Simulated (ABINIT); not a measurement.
# CaS (Oldhamite): G0W0 in ABINIT against the bands in the self-energy, part 2 of 2

How does the gap of CaS (Oldhamite) converge in the bands in the self-energy?

ABINIT 10.8.3; LDA and many-body steps on it, plane waves. Known limits of the many-body steps: not at the basis limit; coarse k mesh.

So far. Step 2 (Screening, 4×4×4 mesh, 112 bands, screening to 176.9 eV): Local fields lower ε∞ by 14 %. On a Γ-centred mesh this coarse the value itself is usually too large, while a short band sum pulls it down.

The database entry behind the starting cell differs from later determinations by our own check (0.1 to 0.3 % short, probably kX units), so it need not match the best structure at ambient conditions.

## (5) 34 bands

Level of this step: G0W0 on LDA, plane waves, norm-conserving pseudopotentials (ABINIT).

The self-energy is evaluated for the states that the input lists, and the levels follow from it, in one-shot runs by the linearised quasiparticle equation.

run.abi

```
acell 3*1.0 Angstrom
rprim 
  -0.000000000000 2.843000000000 2.843000000000
  2.843000000000 -0.000000000000 2.843000000000
  2.843000000000 2.843000000000 -0.000000000000
ntypat 2
znucl 20 16
natom 2
typat 1 2
xred 
  0.000000000000 0.000000000000 0.000000000000
  0.500000000000 0.500000000000 0.500000000000
pp_dirpath "pseudos"
pseudos "Ca.upf, S.upf"
ecut 30
ngkpt 4 4 4
nshiftk 1
shiftk 0 0 0
kptopt 1
chksymbreak 0
istwfk *1
occopt 1
irdwfk 1
optdriver 4
nband 34
gwcalctyp 0
ecutsigx 30
symsigma 1
nkptgw 2
kptgw 
  0.0000000000 0.0000000000 0.0000000000
  0.5000000000 0.5000000000 0.0000000000
bdgw 
  6 12
  7 10
ecuteps 6.5
irdscr 1
ppmodel 1
indata_prefix "in"
outdata_prefix "out"
tmpdata_prefix "tmp"
```

Started as:

```sh
> OMP_NUM_THREADS=1 mpirun -n 4 abinit run.abi > log
```

Output:

```text
.Version 10.8.3 of ABINIT. v10.8.2 released Aug 2026.

 Symmetries : space group Fm -3 m (#225); Bravais cF (face-center cubic)
[... echo of the input left out ...]
== DATASET  1 ==================================================================
-   mpi_nproc: 4, omp_nthreads: 1 (-1 if OMP is not activated)

--- !DatasetInfo
iteration_state: {dtset: 1, }
dimensions: {natom: 2, nkpt: 8, mband: 34, nsppol: 1, nspinor: 1, nspden: 1, mpw: 2468, }
cutoff_energies: {ecut:  30.0, pawecutdg:  -1.0, }
[...]
Band     E0 <VxcDFT>   SigX SigC(E0)      Z dSigC/dE  Sig(E)    E-E0       E
[...]
9   6.144 -10.499  -5.428  -3.382   0.820  -0.220  -9.115   1.384   7.529
       10   9.468 -15.088  -8.111  -3.876   0.805  -0.242 -12.591   2.497  11.965

== END DATASET(S) ==============================================================
================================================================================

 -outvars: echo values of variables after computation  --------
           etotal      0.0000000000E+00
            nband          34
             nkpt           8
          spgroup         225
 [... the other variables as echoed above ...]

 Calculation completed.
```

Run time: 9.9 s. Hardware: 4 MPI ranks of Arm Neoverse N1, shared host; peak memory 0.57 GiB.

This step gave:

- G0W0 gap on the points computed: 4.119 eV
- starting gap on the mesh: 2.141 eV
- k of the valence top: 0, 0, 0
- k of the conduction bottom: 0.5, 0.5, 0
- least direct G0W0 gap on the computed points: 5.042 eV

The gap on the mesh goes from 2.14 eV to 4.12 eV, a correction of +1.98 eV.

## (6) 69 bands

Edit run.abi of step 5 so:

```diff
@@ -24,3 +24,3 @@
 optdriver 4
-nband 34
+nband 69
 gwcalctyp 0
```

Output:

```text
.Version 10.8.3 of ABINIT. v10.8.2 released Aug 2026.

 Symmetries : space group Fm -3 m (#225); Bravais cF (face-center cubic)
[... echo of the input left out ...]
== DATASET  1 ==================================================================
-   mpi_nproc: 4, omp_nthreads: 1 (-1 if OMP is not activated)

--- !DatasetInfo
iteration_state: {dtset: 1, }
dimensions: {natom: 2, nkpt: 8, mband: 69, nsppol: 1, nspinor: 1, nspden: 1, mpw: 2468, }
cutoff_energies: {ecut:  30.0, pawecutdg:  -1.0, }
[...]
Band     E0 <VxcDFT>   SigX SigC(E0)      Z dSigC/dE  Sig(E)    E-E0       E
[...]
9   6.144 -10.499  -5.428  -3.682   0.817  -0.224  -9.365   1.134   7.279
       10   9.468 -15.088  -8.111  -4.379   0.801  -0.249 -13.008   2.080  11.548

== END DATASET(S) ==============================================================
================================================================================

 -outvars: echo values of variables after computation  --------
           etotal      0.0000000000E+00
            nband          69
             nkpt           8
          spgroup         225
 [... the other variables as echoed above ...]

 Calculation completed.
```

The job ended after 16 s (4 MPI ranks; peak memory 0.66 GiB).

This step gave:

```
G0W0 gap on the points computed              : 4.204 eV
starting gap on the mesh                     : 2.141 eV
k of the valence top                         : 0, 0, 0
k of the conduction bottom                   : 0.5, 0.5, 0
least direct G0W0 gap on the computed points : 5.094 eV
```

Against the run before, the gap moves by +0.085 eV.

## (7) 112 bands

Edit run.abi of step 6 so:

```diff
@@ -24,3 +24,3 @@
 optdriver 4
-nband 69
+nband 112
 gwcalctyp 0
```

Output:

```text
.Version 10.8.3 of ABINIT. v10.8.2 released Aug 2026.

 Symmetries : space group Fm -3 m (#225); Bravais cF (face-center cubic)
[... echo of the input left out ...]
== DATASET  1 ==================================================================
-   mpi_nproc: 4, omp_nthreads: 1 (-1 if OMP is not activated)

--- !DatasetInfo
iteration_state: {dtset: 1, }
dimensions: {natom: 2, nkpt: 8, mband: 112, nsppol: 1, nspinor: 1, nspden: 1, mpw: 2468, }
cutoff_energies: {ecut:  30.0, pawecutdg:  -1.0, }
[...]
Band     E0 <VxcDFT>   SigX SigC(E0)      Z dSigC/dE  Sig(E)    E-E0       E
[...]
9   6.144 -10.499  -5.428  -3.792   0.816  -0.226  -9.455   1.043   7.188
       10   9.468 -15.088  -8.111  -4.592   0.799  -0.251 -13.182   1.906  11.374

== END DATASET(S) ==============================================================
================================================================================

 -outvars: echo values of variables after computation  --------
           etotal      0.0000000000E+00
            nband         112
             nkpt           8
          spgroup         225
 [... the other variables as echoed above ...]

 Calculation completed.
```

Elapsed: 22 s, on 4 MPI ranks; peak memory 0.78 GiB; 86 s of CPU time.

This step gave:

- G0W0 gap on the points computed: 4.230 eV
- starting gap on the mesh: 2.141 eV
- k of the valence top: 0, 0, 0
- k of the conduction bottom: 0.5, 0.5, 0
- least direct G0W0 gap on the computed points: 5.108 eV

Against the run before, the gap moves by +0.026 eV.

## (8) Side by side

Times are wall times on 4 MPI ranks of Arm Neoverse N1, shared host, good to a factor of about two. A run's time includes the screening step that it read.

```csv
run,mesh,bands,screening cutoff (eV),DFT gap (eV),gap on the mesh (eV),direct (eV),ε∞ used,time
16 bands,4×4×4,16,176.9,2.141,3.710,4.726,5.44,72 s
17 bands,4×4×4,17,176.9,2.141,3.764,4.777,5.44,73 s
34 bands,4×4×4,34,176.9,2.141,4.119,5.042,5.44,76 s
69 bands,4×4×4,69,176.9,2.141,4.204,5.094,5.44,82 s
112 bands,4×4×4,112,176.9,2.141,4.230,5.108,5.44,88 s
```

## (9) Results

```
16 bands     : 3.710 eV
17 bands     : 3.764 eV
34 bands     : 4.119 eV
69 bands     : 4.204 eV
112 bands    : 4.230 eV
known limits : not at the basis limit; coarse k mesh
```

The setting moved: bands in the self-energy. From 16 bands to 112 bands the gap moves by +0.52 eV. The last step still moves it by +0.026 eV. Bands and screening cutoff are coupled, so a series along one setting does not show full convergence. Bands and cutoff are finite, so the gap is not at the basis limit. The miss can reach some tenths of an eV and take either sign; the mesh is an error of its own. In the G0W0 runs levels were corrected at 2 k points alone, so a gap called «on the mesh» is the least over those, and an edge elsewhere would be missed. The 4×4×4 mesh is coarse for this cell, which bears on the long-range parts of exchange and screening.

[Paths, hosts, dates, memory and timing lines, banners, echoed tables and standing remarks are left out of the program output.]

[Logs are printed without paths, hosts, clocks, repeated set-up lines and the standing remarks that a program may print on its own settings, such as how far it seeks lower states.]

[Runs of the session that timed out or met a known fault of the program may be left out.]

[Hosts, paths, dates, database ids (printed as entryN), source tags and the programs' standing remarks are cut or masked in the printed files.]

[G0W0 gaps are taken among the corrected bands and points alone; a level outside them can change the order at an edge.]

[Where the unnamed code stands beside ABINIT at settings called matched, ABINIT's density can come from a denser mesh and the files from another edition; pairs whose starting gaps differed by over 0.03 eV were left out, so agreement reads better than it is.]
